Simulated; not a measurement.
**PbS (Galena, Fm-3m): modes against uniaxial strain along [110]**

Wanted: the shifts of the zone-centre modes of PbS (Galena, Fm-3m) with strain.

Method: DFT LDA, scalar-relativistic, plane waves, PAW; PAW set soft_1.

The database entry behind the starting cell differs from later determinations by our own check (about 0.1 % short), so it need not match the best structure at ambient conditions.

## (1) The structure

The structure is cubic, space group Fm-3m (No. 225). The conventional cell has a = 5.931 Å, b = 5.931 Å, c = 5.931 Å, α = 90.00°, β = 90.00°, γ = 90.00°. S has 6 Pb at 2.97 Å nearest. Nearest to Pb lie 6 S at 2.97 Å. Farther neighbours and most contacts between anions are not listed.

## (2) Bringing the structure to rest

Harmonic phonons are second derivatives at a point where the forces vanish, and they are wanted at zero stress, so atoms and cell are relaxed first.

The input, input.yaml:

```yaml
crystal:
  lattice:
    - [0.0, 2.96575, 2.96575]
    - [2.96575, 0.0, 2.96575]
    - [2.96575, 2.96575, 0.0]
  atoms:
    - { symbol: S, position: [0.5, 0.5, 0.5] }
    - { symbol: Pb, position: [0.0, 0.0, 0.0] }
kpoints:
  mp_grid: { grid: [10, 10, 10] }
hamiltonian:
  xc: lda
  pseudopotentials: { kind: paw, paw: { folder: soft_1 }, xc_functional: pbe }
scf:
  occupations: { method: gaussian, width: 0.01 }
output:
  forces: true
  stress: true
  eigenvalues: true
relax:
  adjacent_minimum: "off"
  f_tol: 0.005
  max_steps: 80
  cell: { stress_tol: 0.05 }
```

Started as:

```sh
$ dft run input.yaml --threads 4 --pin off --max-ram 10240MiB --backend cpu --events-out ev --progress --plain --runs-dir out
```

Numbers of over 12 decimals in the logs are rounded to 6 here.

What it wrote:

```text
Engine: dft, x86_64-unknown-linux-gnu
Pseudopotentials: kind: paw
Pseudopotential: S, paw, valence charge 6, recommended cutoff 420 eV (normal), soft_1/S.paw
Pseudopotential: Pb, paw, valence charge 14, recommended cutoff 420 eV (normal), soft_1/Pb.paw
Functional definition: SPW92
  exchange = slater_x
  correlation = pw_c
Crystal: 2 atoms, lattice volume = 52.172 Å³
Basis set: ecut = 420 eV, 965 PW (Γ)
Bands: 14, of which v1, the nominal top of the filled ones, is band 10 counted from 1 (9 counted from 0)
Symmetry: 48 space group operations
Space group: Fm-3m (ITA 225), of the structure as read, at distance tolerance 3.7e-5 Å
k-points: 47 of 1000
Non-local potential: S, projectors of the file, l = 0: 2, l = 1: 2, l = 2: 1
Non-local potential: Pb, projectors of the file, l = 0: 2, l = 1: 2, l = 2: 2, l = 3: 1
PAW form: soft (Blöchl's): semilocal exchange-correlation on the pseudo side does not see the compensation charge
PAW frozen core: S, regenerated for the run's functional, and the local potential with it (the file was generated under x = pbe(κ = 0.804, μ = 0.219515), c = pbe(β = 0.066725))
PAW frozen core: Pb, regenerated for the run's functional, and the local potential with it (the file was generated under x = pbe(κ = 0.804, μ = 0.219515), c = pbe(β = 0.066725))
PAW one-centre angular grid: S, 110 points (default); XC on 64 Gauss nodes
PAW one-centre angular grid: Pb, 590 points (default); XC on 64 Gauss nodes
Initial density: superposition of atomic densities (chi_scale 0.1, normalization cell, long waves kept (reshape's long-wave potential 0.00 eV rms))
Initial wavefunctions: pseudopotential atomic-orbital guess
Functional: x = slater, c = lda
SCF iter   1: F=—  HF=-12474.975595 eV  |F-HF|=—  |Δ(HF+E_count)|=         —  Δρ=2.79e-2  dr2=8.97e-1  ethr=3.10e-3  ⟨swp⟩=7.2  Hψ=4346  notcnv=0
preconditioner: auto → none  [insulator: Δε(μ)=0.628 eV  Ē_g=15.192 eV  σ=0.010 eV  W_gap=1.00  n_scr=14 (ndim 8)  ℏωp=23.0 eV  f_vac=0.000  D(μ)=0.00/eV (n_scr^D=0)  ε∞_Penn≈3.3]
SCF iter   2: F=—  HF=-12474.759611 eV  |F-HF|=—  |Δ(HF+E_count)|=   2.16e-1  Δρ=1.14e-2  dr2=1.31e-1  ethr=3.10e-3  ⟨swp⟩=2.2  Hψ=1220  notcnv=0
SCF iter   3: F=—  HF=-12474.724365 eV  |F-HF|=—  |Δ(HF+E_count)|=   3.52e-2  Δρ=1.66e-3  dr2=1.09e-3  ethr=6.57e-4  ⟨swp⟩=2.7  Hψ=1004  notcnv=0
SCF iter   4: F=—  HF=-12474.724241 eV  |F-HF|=—  |Δ(HF+E_count)|=   1.24e-4  Δρ=4.28e-4  dr2=5.24e-5  ethr=5.46e-6  ⟨swp⟩=2.6  Hψ=1703  notcnv=0
SCF iter   5: F=—  HF=-12474.724226 eV  |F-HF|=—  |Δ(HF+E_count)|=   1.49e-5  Δρ=1.01e-4  dr2=1.64e-6  ethr=2.62e-7  ⟨swp⟩=2.1  Hψ=1057  notcnv=0
SCF iter   6: F=-12474.724226 eV  HF=-12474.724226 eV  |F-HF|=4.01e-8  |Δ(HF+E_count)|=   3.07e-7  Δρ=6.73e-6  dr2=3.89e-8  ethr=5.00e-10  ⟨swp⟩=7.9  Hψ=3586  notcnv=0
SCF 1 converged in 6 iterations: F = -12474.724226 eV  dr2 = 3.89e-8
  greatest PAW one-centre occupation: 0.982 electrons in one spin orbital (limit 2), on the Pb atom at site 1 (counted from 0), in its partial waves of l = 2
relax step   1: F+E_penalty+E_count = -12474.72422607 eV  Δ(F+E_penalty+E_count) = +0.000e0 eV  max|allowed force component| = 3.780e-30 eV/Å  Δτ_max = 0.0000 Å  P = -2.577 GPa  Ω = 52.172 Å³  (6 SCF iters, dr2 threshold 1.00e-7 eV, accepted)
Crystal: 2 atoms, lattice volume = 48.569 Å³
Basis set: ecut = 420 eV, 941 PW (Γ)
Initial density: handed on by an earlier stage of this run
Initial wavefunctions: those handed on with the density
iter 1 solved again at ethr=9.21e-6 eV; its pass at ethr=3.10e-3 eV (dr2=1.84e-3 eV) is discarded
SCF iter   1: F=—  HF=-12474.735927 eV  |F-HF|=—  |Δ(HF+E_count)|=         —  Δρ=1.68e-3  dr2=1.62e-3  ethr=9.21e-6  ⟨swp⟩=3.1  Hψ=5882  notcnv=0
preconditioner: auto → none  [insulator: Δε(μ)=0.029 eV  Ē_g=15.556 eV  σ=0.010 eV  W_gap=0.96  n_scr=14 (ndim 8)  ℏωp=23.8 eV  f_vac=0.000  D(μ)=0.10/eV (n_scr^D=0)  ε∞_Penn≈3.3]
SCF iter   2: F=—  HF=-12474.735618 eV  |F-HF|=—  |Δ(HF+E_count)|=   3.09e-4  Δρ=7.56e-4  dr2=2.88e-4  ethr=8.09e-6  ⟨swp⟩=1.3  Hψ=687  notcnv=0
SCF iter   3: F=—  HF=-12474.735588 eV  |F-HF|=—  |Δ(HF+E_count)|=   3.05e-5  Δρ=1.20e-4  dr2=4.38e-6  ethr=1.44e-6  ⟨swp⟩=2.4  Hψ=867  notcnv=0
SCF iter   4: F=—  HF=-12474.735591 eV  |F-HF|=—  |Δ(HF+E_count)|=   3.35e-6  Δρ=2.47e-5  dr2=1.74e-7  ethr=2.19e-8  ⟨swp⟩=2.0  Hψ=1114  notcnv=0
iter 5 did not close the SCF: its close was put off for the readings that it lacked (scf_convergence_deferred on its scf_iter line)
SCF iter   5: F=-12474.735591 eV  HF=-12474.735591 eV  |F-HF|=8.80e-10  |Δ(HF+E_count)|=   4.37e-8  Δρ=6.44e-6  dr2=7.56e-9  ethr=8.71e-10  ⟨swp⟩=2.0  Hψ=1118  notcnv=0
SCF iter   6: F=-12474.735591 eV  HF=-12474.735591 eV  |F-HF|=1.18e-10  |Δ(HF+E_count)|=  1.09e-10  Δρ=8.53e-7  dr2=2.12e-10  ethr=3.78e-11  ⟨swp⟩=2.0  Hψ=2046  notcnv=0
SCF 2 converged in 6 iterations: F = -12474.735591 eV  dr2 = 2.12e-10
relax step   2: F+E_penalty+E_count = -12474.73559121 eV  Δ(F+E_penalty+E_count) = -1.137e-2 eV  max|allowed force component| = 1.052e-30 eV/Å  Δτ_max = 0.0000 Å  P = +1.836 GPa  Ω = 48.569 Å³  energy of the carried Pulay correction = +7.280e-4 eV  (6 SCF iters, dr2 threshold 2.00e-7 eV, accepted)
Crystal: 2 atoms, lattice volume = 50.006 Å³
iter 1 solved again at ethr=1.64e-6 eV; its pass at ethr=3.10e-3 eV (dr2=3.27e-4 eV) is discarded
SCF iter   1: F=—  HF=-12474.743195 eV  |F-HF|=—  |Δ(HF+E_count)|=         —  Δρ=6.57e-4  dr2=2.36e-4  ethr=1.64e-6  ⟨swp⟩=3.1  Hψ=5608  notcnv=0
preconditioner: auto → none  [insulator: Δε(μ)=0.073 eV  Ē_g=15.441 eV  σ=0.010 eV  W_gap=1.00  n_scr=14 (ndim 8)  ℏωp=23.5 eV  f_vac=0.000  D(μ)=0.00/eV (n_scr^D=0)  ε∞_Penn≈3.3]
SCF iter   2: F=—  HF=-12474.743169 eV  |F-HF|=—  |Δ(HF+E_count)|=   2.69e-5  Δρ=3.12e-4  dr2=4.83e-5  ethr=1.18e-6  ⟨swp⟩=1.0  Hψ=658  notcnv=0
SCF iter   3: F=—  HF=-12474.743166 eV  |F-HF|=—  |Δ(HF+E_count)|=   2.87e-6  Δρ=4.22e-5  dr2=3.83e-7  ethr=2.41e-7  ⟨swp⟩=2.6  Hψ=849  notcnv=0
iter 4 did not close the SCF: its close was put off for the readings that it lacked (scf_convergence_deferred on its scf_iter line)
SCF iter   4: F=-12474.743166 eV  HF=-12474.743166 eV  |F-HF|=2.46e-8  |Δ(HF+E_count)|=   1.22e-7  Δρ=6.60e-6  dr2=2.10e-8  ethr=1.91e-9  ⟨swp⟩=2.1  Hψ=1106  notcnv=0
iter 5 did not close the SCF: its close was put off for the readings that it lacked (scf_convergence_deferred on its scf_iter line)
SCF iter   5: F=-12474.743166 eV  HF=-12474.743166 eV  |F-HF|=7.95e-10  |Δ(HF+E_count)|=   1.16e-8  Δρ=2.22e-6  dr2=1.34e-9  ethr=1.05e-10  ⟨swp⟩=2.0  Hψ=1128  notcnv=0
SCF iter   6: F=-12474.743166 eV  HF=-12474.743166 eV  |F-HF|=2.00e-11  |Δ(HF+E_count)|=  3.80e-10  Δρ=3.42e-7  dr2=3.49e-11  ethr=6.72e-12  ⟨swp⟩=2.0  Hψ=2019  notcnv=0
SCF 3 converged in 6 iterations: F = -12474.743166 eV  dr2 = 3.49e-11
relax step   3: F+E_penalty+E_count = -12474.74316587 eV  Δ(F+E_penalty+E_count) = -7.575e-3 eV  max|allowed force component| = 2.695e-30 eV/Å  Δτ_max = 0.0000 Å  P = -0.065 GPa  Ω = 50.006 Å³  energy of the carried Pulay correction = +4.315e-4 eV  (6 SCF iters, dr2 threshold 2.00e-7 eV, accepted)
[...]
relax step   4: F+E_penalty+E_count = -12474.74318646 eV  Δ(F+E_penalty+E_count) = -2.059e-5 eV  max|allowed force component| = 1.874e-29 eV/Å  Δτ_max = 0.0000 Å  P = +0.001 GPa  Ω = 49.955 Å³  energy of the carried Pulay correction = +4.418e-4 eV  (6 SCF iters, dr2 threshold 1.07e-8 eV, accepted)
Initial wavefunctions: pseudopotential atomic-orbital guess (no wavefunctions were taken with the density)
iter 1 solved again at ethr=3.15e-7 eV; its pass at ethr=3.10e-3 eV (dr2=6.30e-5 eV) is discarded
SCF iter   1: F=—  HF=-12474.742770 eV  |F-HF|=—  |Δ(HF+E_count)|=         —  Δρ=6.70e-5  dr2=3.45e-7  ethr=3.15e-7  ⟨swp⟩=4.2  Hψ=6619  notcnv=0
preconditioner: auto → none  [insulator: Δε(μ)=0.072 eV  Ē_g=15.448 eV  σ=0.010 eV  W_gap=1.00  n_scr=14 (ndim 8)  ℏωp=23.5 eV  f_vac=0.000  D(μ)=0.00/eV (n_scr^D=0)  ε∞_Penn≈3.3]
SCF iter   2: F=—  HF=-12474.742767 eV  |F-HF|=—  |Δ(HF+E_count)|=   3.58e-6  Δρ=3.15e-5  dr2=6.42e-8  ethr=1.72e-9  ⟨swp⟩=2.2  Hψ=1091  notcnv=0
SCF iter   3: F=—  HF=-12474.742767 eV  |F-HF|=—  |Δ(HF+E_count)|=   3.48e-8  Δρ=5.79e-6  dr2=2.28e-9  ethr=3.21e-10  ⟨swp⟩=1.2  Hψ=675  notcnv=0
SCF iter   4: F=—  HF=-12474.742767 eV  |F-HF|=—  |Δ(HF+E_count)|=   1.22e-9  Δρ=3.54e-7  dr2=3.30e-11  ethr=1.14e-11  ⟨swp⟩=2.7  Hψ=1174  notcnv=0
iter 5 did not close the SCF: its close was put off for the readings that it lacked (scf_convergence_deferred on its scf_iter line)
SCF iter   5: F=-12474.742767 eV  HF=-12474.742767 eV  |F-HF|=0.00e0  |Δ(HF+E_count)|=  1.09e-11  Δρ=5.06e-8  dr2=1.43e-12  ethr=1.00e-12  ⟨swp⟩=1.1  Hψ=667  notcnv=0
SCF iter   6: F=-12474.742767 eV  HF=-12474.742767 eV  |F-HF|=1.82e-12  |Δ(HF+E_count)|=  1.82e-12  Δρ=1.78e-8  dr2=2.03e-13  ethr=1.00e-12  ⟨swp⟩=5.0  Hψ=2770  notcnv=0
SCF 5 converged in 6 iterations: F = -12474.742767 eV  dr2 = 2.03e-13
relax step   5: F+E_penalty+E_count = -12474.74276666 eV  Δ(F+E_penalty+E_count) = +4.198e-4 eV  max|allowed force component| = 1.295e-29 eV/Å  Δτ_max = 0.0000 Å  P = -0.003 GPa  Ω = 49.955 Å³  stress off target by 3.25e-3 GPa  SCF on the basis re-selected at this cell (its energy is not comparable with the rows above)  (6 SCF iters)
basis re-selected at this cell: Δ(F+E_penalty+E_count) = +4.198e-4 eV, ΔP = -0.004 GPa vs the last step (what re-selecting the basis moved, of the pressure what is left beyond the Pulay correction that the steps carried, after the strain that the cell walked since its last selection, with what the two solves' SCF thresholds leave and, on support functions, any second-order correction that the steps lacked; it is no m [...]
SCF converged after 6 iterations
Free energy (F): -12474.742767 eV
Harris-Foulkes:  -12474.742767 eV  (|F-HF|=1.82e-12)
Internal energy: -12474.742767 eV  (E = F + TS)
E sigma→0 (E₀):  -12474.742767 eV
Fermi energy:    9.020118 eV
--- Per-component energies (eV) ---
  E_band       = -47.221077
  E_kinetic    = 398.735566
  E_local      = -1161.229287  (includes V_loc(G=0)·N_el)
  E_nonlocal   = 344.925863
  E_hartree    = 435.649793
  E_xc         = -293.763585
  E_vxc        = -223.145771  (∫ρ·V_xc dr)
  E_paw        = -10663.723827  (= ΣΔE_a)
  E_vpaw       = -277.807040  (= ΣTr[D̂ρ^β])
  E_aug_tail   = -0.000007  (compensation charges beyond the density's cutoff)
  E_ewald      = -1535.412857
  E_core_change = 0.075574  (= ΣΔE_core)
  E_smearing   = -0.000000  (= −TS)
  E_closure    = -0.000000  (closes the sum)
  Σ components = -12474.742767   (vs F -12474.742767, Δ=0.00e0)
--- Forces (eV/Å), atoms counted from 1 ---
  atom   1  S     -0.00000000     0.00000000    -0.00000000
  atom   2  Pb     0.00000000    -0.00000000    -0.00000000
  max |Σ_I F_I| component: 1.92e-29 eV/Å
--- Stress (GPa, compression-positive) ---
       -0.003249       0.000000      -0.000000
       -0.000000      -0.003249      -0.000000
       -0.000000      -0.000000      -0.003249
  P = ⅓ Tr σ = -0.0032 GPa (-0.032 kbar)
--- Band table (eV; the first three rows and the last of 47) ---
  k-point 0: bands = [... 6 lower, 2.8976, 6.5877, 6.5877, 6.5877, 14.1542, 14.1542, 14.1542, 15.4778]
  k-point 1: bands = [... 6 lower, 2.5500, 6.6178, 6.6178, 6.8512, 13.1976, 13.5552, 13.5552, 15.4597]
  k-point 2: bands = [... 6 lower, 1.7491, 6.7057, 6.7057, 7.4063, 11.7931, 12.5181, 12.5181, 15.4660]
  k-point 46: bands = [... 6 lower, 0.7649, 3.8822, 4.4495, 7.4867, 11.4212, 13.2152, 13.8316, 16.2788]
--- Relaxed structure (4 steps of the walk, 4 accepted, 1 SCFs on fresh bases) ---
  F+E_penalty+E_count = -12474.74276666 eV   max|allowed force component| = 1.295e-29 eV/Å   (the final SCF, on the basis selected at the relaxed cell)
  cell:  # Å, volume = 49.9553 Å³
    - [0, 2.923147, 2.923147]
    - [2.923147, 0, 2.923147]
    - [2.923147, 2.923147, 0]
  atoms:
    - { symbol: S, position: [0.500000, 0.500000, 0.500000] }
    - { symbol: Pb, position: [0, 0, 0] }
```

Elapsed: 2.4 s, on 4 threads of Intel Xeon Platinum 8488C (Sapphire Rapids), shared host; peak memory 0.41 GiB; 7.7 s of CPU time.

Step by step:

| step | energy less that of the first step (eV) | largest force component (eV/Å) | pressure (GPa) | volume (Å³) |
| --- | --- | --- | --- | --- |
| 1 | 0.0000 | 0.0000 | -2.58 | 52.17 |
| 2 | -0.0114 | 0.0000 | 1.84 | 48.57 |
| 3 | -0.0189 | 0.0000 | -0.07 | 50.01 |
| 4 | -0.0190 | 0.0000 | 0.00 | 49.96 |
| 5* | -0.0185 | 0.0000 | 0.00 | 49.96 |

Relaxation steps marked * repeat the geometry before them on a plane-wave basis chosen anew for their cell, so energy and pressure can jump there.

Forces are held to the 48 operations that the run works with; a distortion that breaks them can't arise in this run.

| conventional cell, symmetrised | before | after | change |
| --- | --- | --- | --- |
| a (Å) | 5.931 | 5.846 | -1.4 % |
| b (Å) | 5.931 | 5.846 | -1.4 % |
| c (Å) | 5.931 | 5.846 | -1.4 % |
| volume (Å³/atom) | 26.09 | 24.98 | -4.2 % |

The relaxed structure:

```xyz
2
Lattice="0.0000 2.9231 2.9231 2.9231 0.0000 2.9231 2.9231 2.9231 0.0000" Properties=species:S:1:pos:R:3 pbc="T T T"
S     2.9231    2.9231    2.9231
Pb    0.0000    0.0000    0.0000
```

This step gave:

- pressure: -0.003249 GPa
- volume per atom: 24.98 Å³
- gap on the k-mesh: 0.07230 eV

In this step the volume went from 26.09 to 24.98 Å³/atom.

## (3) Tight relaxation

Phonons need small forces and stress, so the relaxation is finished with tight tolerances on 12×12×12 k points.

input.yaml, the sections that differ from step 2:

```yaml
crystal:
  lattice:
    - [0.0, 2.9231465217, 2.9231465217]
    - [2.9231465217, 0.0, 2.9231465217]
    - [2.9231465217, 2.9231465217, 0.0]
  atoms:
    - { symbol: S, position: [0.5, 0.5, 0.5] }
    - { symbol: Pb, position: [0.0, 0.0, 0.0] }
kpoints:
  mp_grid: { grid: [12, 12, 12] }
relax:
  adjacent_minimum: "off"
  f_tol: 0.001
  max_steps: 60
  cell: { stress_tol: 0.01 }
# hamiltonian, scf, output: as in step 2
```

What it wrote:

```text
[...]
Crystal: 2 atoms, lattice volume = 49.955 Å³
Basis set: ecut = 420 eV, 941 PW (Γ)
Bands: 14, of which v1, the nominal top of the filled ones, is band 10 counted from 1 (9 counted from 0)
Symmetry: 48 space group operations
[...]
k-points: 72 of 1728
[...]
k-point 71: bands = [... 6 lower, 0.7003, 4.1554, 4.1554, 7.8581, 10.9790, 13.5209, 13.5209, 17.0726]
--- Relaxed structure (1 steps of the walk, 1 accepted, 1 SCFs on fresh bases) ---
[...]
cell:  # Å, volume = 49.9553 Å³
    - [0.0, 2.9231465217, 2.9231465217]
    - [2.9231465217, 0.0, 2.9231465217]
    - [2.9231465217, 2.9231465217, 0.0]
  atoms:
    - { symbol: S, position: [0.5, 0.5, 0.5] }
    - { symbol: Pb, position: [0.0, 0.0, 0.0] }
[key lines of the parts left out:]
SCF converged after 9 iterations
Free energy (F): -12474.742618 eV
Fermi energy:    9.020206 eV
P = ⅓ Tr σ = -0.0018 GPa (-0.018 kbar)
```

Elapsed: 1.4 s, on 4 threads; peak memory 0.42 GiB; 4.7 s of CPU time.

Little changed from the start: no atom moved by 0.005 Å and no cell edge by 0.1 %.

This step gave:

- pressure: -0.001839 GPa
- gap on the k-mesh: 0.07218 eV

The forces vanish by symmetry and the pressure is -0.002 GPa, within the tolerances set. The cell now holds 24.98 Å³/atom.

## (4) Modes at rest

Phonons follow from the second derivative of the energy, found here by linear response.

The modes at rest are the reference of the series.

Changes to input.yaml since step 3:

```diff
@@ -16,9 +16,4 @@
 output:
-  forces: true
-  stress: true
   eigenvalues: true
-relax:
-  adjacent_minimum: "off"
-  f_tol: 0.001
-  max_steps: 60
-  cell: { stress_tol: 0.01 }
+phonons:
+  method: dfpt
```

What it wrote:

```text
[...]
Crystal: 2 atoms, lattice volume = 49.955 Å³
Basis set: ecut = 420 eV, 941 PW (Γ), exchange–correlation on 60×60×60 points (8 copies of the dense FFT grid, shifted against one another)
Bands: 14, of which v1, the nominal top of the filled ones, is band 10 counted from 1 (9 counted from 0)
Symmetry: 48 space group operations
k-points: 163 of 1728 (irreducible under 8 space group operations, time reversal used)
[...]
SCF iter   1: F=—  HF=-12474.979133 eV  |F-HF|=—  |Δ(HF+E_count)|=         —  Δρ=2.79e-2  dr2=8.29e-1  ethr=3.10e-3  ⟨swp⟩=7.3  Hψ=15214  notcnv=0
[...]
SCF iter   8: F=-12474.742619 eV  HF=-12474.742619 eV  |F-HF|=9.09e-12  |Δ(HF+E_count)|=  6.00e-11  Δρ=1.02e-7  dr2=5.78e-12  ethr=1.00e-12  ⟨swp⟩=7.6  Hψ=12152  notcnv=0
SCF 1 converged in 8 iterations: F = -12474.742619 eV  dr2 = 5.78e-12
[...]
DFPT response loops at Γ: preconditioner auto → none (the input reference at scf.mixing.eps_inf says where Resta's filter doesn't serve); β = 0.50; Broyden in place of MSR1
SCF converged after 8 iterations
Free energy (F): -12474.742619 eV
[...]
Internal energy: -12474.742619 eV  (E = F + TS)
E sigma→0 (E₀):  -12474.742619 eV
Fermi energy:    9.020207 eV
[...]
--- Band table (eV; the first three rows and the last of 163) ---
  k-point 0: bands = [... 6 lower, 2.8976, 6.5880, 6.5880, 6.5880, 14.1541, 14.1541, 14.1541, 15.4778]
  k-point 1: bands = [... 6 lower, 2.6502, 6.6089, 6.6089, 6.7769, 13.4290, 13.7115, 13.7115, 15.4758]
  k-point 2: bands = [... 6 lower, 2.0431, 6.6706, 6.6706, 7.2108, 12.2474, 12.8665, 12.8665, 15.4276]
  k-point 162: bands = [... 6 lower, 0.7003, 4.1554, 4.1554, 7.8581, 10.9790, 13.5209, 13.5209, 17.0726]
--- Phonons (Γ-DFPT): 2 representative perturbations + reference, on 163 of 1728 k-points (Σ response iterations 6) ---
  k mesh reduced under 8 symmetry operations, with k and −k counted as one. Each operation leaves every solved perturbation unchanged. A smaller set is not used because it would not reduce the number of displacements times k-points to solve
  ASR residual: 1.595e-4 → 0.000e0 eV/Å²; symmetrization residual: 7.467e-6 eV/Å²
  ASR residual per site (eV/Å²): 2.60e-5 1.59e-4
  Γ frequencies (cm⁻¹): 0.00 0.00 0.00 62.00 62.00 62.00
  non-analytic LO–TO correction: not included (Born effective charges unavailable; polar crystals: no LO–TO splitting at Γ)
```

The job ended after 5.3 s (4 threads; peak memory 0.65 GiB).

This step gave:

* sum-rule residual before enforcement: 1.59e-4 eV/Å²
* point group: m-3m
* highest optical mode at the zone centre (no LO-TO term): 62 cm⁻¹
* lowest optical zone-centre mode: 62 cm⁻¹

Without the LO-TO term. Patterns of degenerate modes are one choice out of their space. The modes at Γ (shares of kinetic energy by element, %):

| mode | frequency (cm⁻¹) | symmetry | S % | Pb % |
| --- | --- | --- | --- | --- |
| 1 | 0.0 | acoustic | 13 | 87 |
| 2 | 0.0 | acoustic | 13 | 87 |
| 3 | 0.0 | acoustic | 13 | 87 |
| 4 | 62.0 | T1u | 87 | 13 |
| 5 | 62.0 | T1u | 87 | 13 |
| 6 | 62.0 | T1u | 87 | 13 |

Displacements in mode 6 (62.0 cm⁻¹), the largest set to 1:
```
S1   0.00  0.00  1.00
Pb2  0.00  0.00 -0.15
```

Before it was imposed, the acoustic sum rule was missed by 1.6e-4 eV/Å². Small misses are needed for a sound result but don't prove that mesh and cutoff are converged. The lowest optical mode is real, 62.0 cm⁻¹.

[end of part 1 of 2]

[Logs are printed without paths, hosts, clocks, repeated set-up lines and the standing remarks that a program may print on its own settings, such as how far it seeks lower states.]

[Hosts, paths, dates, database ids (printed as entryN), source tags and the programs' standing remarks are cut or masked in the printed files.]
